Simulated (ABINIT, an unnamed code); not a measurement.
# Ca2Ge (Fm-3m): G0W0 on several meshes in ABINIT, part 2 of 2

How does the mesh move the gap of Ca2Ge (Fm-3m)?

ABINIT 10.8.3.22 (patched build); LDA and many-body steps on it, plane waves. Known limits of the many-body steps: not at the basis limit; exchange with frozen shells missing; mesh may overstate the screening; no spin-orbit coupling; coarse k mesh.

So far. Step 4 (2×2×2): The gap on the mesh goes from 0.55 eV to 1.20 eV, a correction of +0.65 eV. Step 5 (Empty states on the mesh, 4×4×4 mesh, 84 bands): On this mesh the gap is 0.548 eV.

## 7. 4×4×4

This step: G0W0 on LDA, plane waves, norm-conserving pseudopotentials.

The input, run.abi:

```
acell 3*1.0 Angstrom
rprim 
  -0.000000000000 3.593705330000 3.593705330000
  3.593705330000 -0.000000000000 3.593705330000
  3.593705330000 3.593705330000 -0.000000000000
ntypat 2
znucl 20 32
natom 3
typat 1 1 2
xred 
  0.750000000000 0.750000000000 0.750000000000
  0.250000000000 0.250000000000 0.250000000000
  0.000000000000 0.000000000000 0.000000000000
pp_dirpath "pseudos"
pseudos "Ca.upf, Ge.upf"
ecut 35
ngkpt 4 4 4
nshiftk 1
shiftk 0 0 0
kptopt 1
chksymbreak 0
istwfk *1
occopt 1
irdwfk 1
optdriver 4
nband 78
gwcalctyp 0
ecutsigx 35
symsigma 1
nkptgw 2
kptgw 
  0.5000000000 0.5000000000 0.0000000000
  0.0000000000 0.0000000000 0.0000000000
bdgw 
  16 19
  15 20
ecuteps 4.2
irdscr 1
ppmodel 1
indata_prefix "in"
outdata_prefix "out"
tmpdata_prefix "tmp"
```

Command:

```bash
$ abinit run.abi > log
```

Numbers of over 12 decimals in the logs are rounded to 6 here.

The log of the run:

```text
.Version 10.8.3.22 of ABINIT. v10.8.2 released Aug 2026.

 Symmetries : space group Fm -3 m (#225); Bravais cF (face-center cubic)
[... echo of the input left out ...]
== DATASET  1 ==================================================================
-   mpi_nproc: 1, omp_nthreads: -1 (-1 if OMP is not activated)

--- !DatasetInfo
iteration_state: {dtset: 1, }
dimensions: {natom: 3, nkpt: 8, mband: 78, nsppol: 1, nspinor: 1, nspden: 1, mpw: 6230, }
cutoff_energies: {ecut:  35.0, pawecutdg:  -1.0, }
electrons: {nelect:   3.40000000E+01, charge:   0.00000000E+00, occopt:   1.00000000E+00, tsmear:   1.00000000E-02, }

 SIGMA: Calculation of the GW corrections

 Based on a program developped by R.W. Godby, V. Olevano, G. Onida, and L. Reining.
 Incorporated in ABINIT by V. Olevano, G.-M. Rignanese, and M. Torrent.
.Using double precision arithmetic ; gwpc =  8

[... cell and pseudopotentials left out ...]
--------------------------------------------------------------------------------

 ==== K-mesh for the wavefunctions ====
 Number of points in the irreducible wedge :     8
[... list of points left out ...]
 Together with 48 symmetry operations and time-reversal symmetry
 yields    64 points in the full Brillouin Zone.

 ==== Q-mesh for screening function ====
 Number of points in the irreducible wedge :     8
[... list of points left out ...]
 Together with 48 symmetry operations and time-reversal symmetry
 yields    64 points in the full Brillouin Zone.

 vcoul_init : cutoff-mode = AUXILIARY_FUNCTION
 q-points for optical limit:   1
     1)      0.000010    0.000020    0.000030
 setmesh: FFT mesh size selected  =    54x   54x   54
          total number of points  =       157464

 Number of electrons calculated from density =   34.0000; Expected =   34.0000
[...]
number of omega for Sigma on real axis              0
 max omega for Sigma on real axis  [eV]           0.00
 zcut for avoiding poles [eV]                     0.10

 EPSILON^-1 parameters (SCR file):
 dimension of the eps^-1 matrix on file            259
 dimension of the eps^-1 matrix used               259
 number of plane-waves for wavefunctions          6183
 number of bands                                    78
 number of q-points in IBZ                           8
 number of frequencies                               2
 number of real frequencies                          1
 number of imag frequencies                          1

 matrix elements of self-energy operator (all in [eV])

 Perturbative Calculation

--- !SelfEnergy_ee
iteration_state: {dtset: 1, }
kpoint     : [   0.500,    0.500,    0.000, ]
spin       : 1
KS_gap     :    0.548
QP_gap     :    1.225
Delta_QP_KS:    0.676
data: !SigmaeeData |
     Band     E0 <VxcDFT>   SigX SigC(E0)      Z dSigC/dE  Sig(E)    E-E0       E
       16   3.440 -10.669 -12.388   1.296   0.754  -0.325 -10.988  -0.320   3.120
       17   3.440 -10.669 -12.388   1.296   0.754  -0.325 -10.988  -0.320   3.120
       18   3.988  -8.346  -4.614  -3.269   0.769  -0.300  -7.990   0.357   4.344
[...]
--- !SelfEnergy_ee
iteration_state: {dtset: 1, }
kpoint     : [   0.000,    0.000,    0.000, ]
spin       : 1
KS_gap     :    1.561
QP_gap     :    1.863
Delta_QP_KS:    0.301
data: !SigmaeeData |
     Band     E0 <VxcDFT>   SigX SigC(E0)      Z dSigC/dE  Sig(E)    E-E0       E
[...]
19   5.251 -11.873  -5.878  -4.379   0.753  -0.328 -10.656   1.217   6.468
       20   5.251 -11.873  -5.878  -4.379   0.753  -0.328 -10.656   1.217   6.468

== END DATASET(S) ==============================================================
================================================================================

 -outvars: echo values of variables after computation  --------
           etotal      0.0000000000E+00
            nband          78
             nkpt           8
          spgroup         225
 [... the other variables as echoed above ...]

 Calculation completed.
```

This step gave:

| Quantity | Value |
| --- | --- |
| G0W0 gap on the points computed | 1.224 eV |
| starting gap on the mesh | 0.5483 eV |
| k of the valence top | 0.5, 0.5, 0 |
| k of the conduction bottom | 0.5, 0.5, 0 |
| Z at the valence top | 0.754 |
| Z at the conduction bottom | 0.769 |
| least direct G0W0 gap on the computed points | 1.224 eV |

Against G0W0 in ABINIT (2×2×2 mesh, 78 bands, screening to 114.3 eV, Godby-Needs plasmon pole), the gap moves by +0.025 eV.

## 8. Side by side

```tsv
run	mesh	bands	screening cutoff (eV)	DFT gap (eV)	gap on the mesh (eV)	direct (eV)	ε∞ used
2×2×2	2×2×2	78	114.3	0.548	1.199	1.199	63.31
4×4×4	4×4×4	78	114.3	0.548	1.224	1.224	17.46
```

## 9. Outcome

```
2×2×2        : 1.199 eV
4×4×4        : 1.224 eV
known limits : not at the basis limit; exchange with frozen shells missing; mesh may overstate the screening; no spin-orbit coupling; coarse k mesh
```

**Reading.** 4×4×4: +0.025 eV against 2×2×2. Bands and cutoff are finite, so the gap is not at the basis limit. The miss can reach some tenths of an eV and take either sign; the mesh is an error of its own. In the G0W0 runs levels were corrected at 2 k points alone, so a gap called «on the mesh» is the least over those, and an edge elsewhere would be missed. The 2×2×2 mesh is coarse for this cell, which bears on the long-range parts of exchange and screening. The norm-conserving file of at least one element keeps a d shell over frozen s and p shells of the same row. Exchange with those shells is missing from the self-energy, an error of 0.3 to 0.9 eV in cases checked, whose sign depends on which edge lies on those atoms. For the LDA start: The RPA ε∞ on this mesh reaches over 25; with a narrow direct gap a coarse mesh can overstate it, and the correction is then too small. The many-body steps are scalar-relativistic: spin-orbit coupling is not in them.

[Paths, hosts, dates, memory and timing lines, banners, echoed tables and standing remarks are left out of the program output.]

[Logs are printed without paths, hosts, clocks, repeated set-up lines and the standing remarks that a program may print on its own settings, such as how far it seeks lower states.]

[Runs of the session that timed out or met a known fault of the program may be left out.]

[Hosts, paths, dates, database ids (printed as entryN), source tags and the programs' standing remarks are cut or masked in the printed files.]

[G0W0 gaps are taken among the corrected bands and points alone; a level outside them can change the order at an edge.]

[Where the unnamed code stands beside ABINIT at settings called matched, ABINIT's density can come from a denser mesh and the files from another edition; pairs whose starting gaps differed by over 0.03 eV were left out, so agreement reads better than it is.]
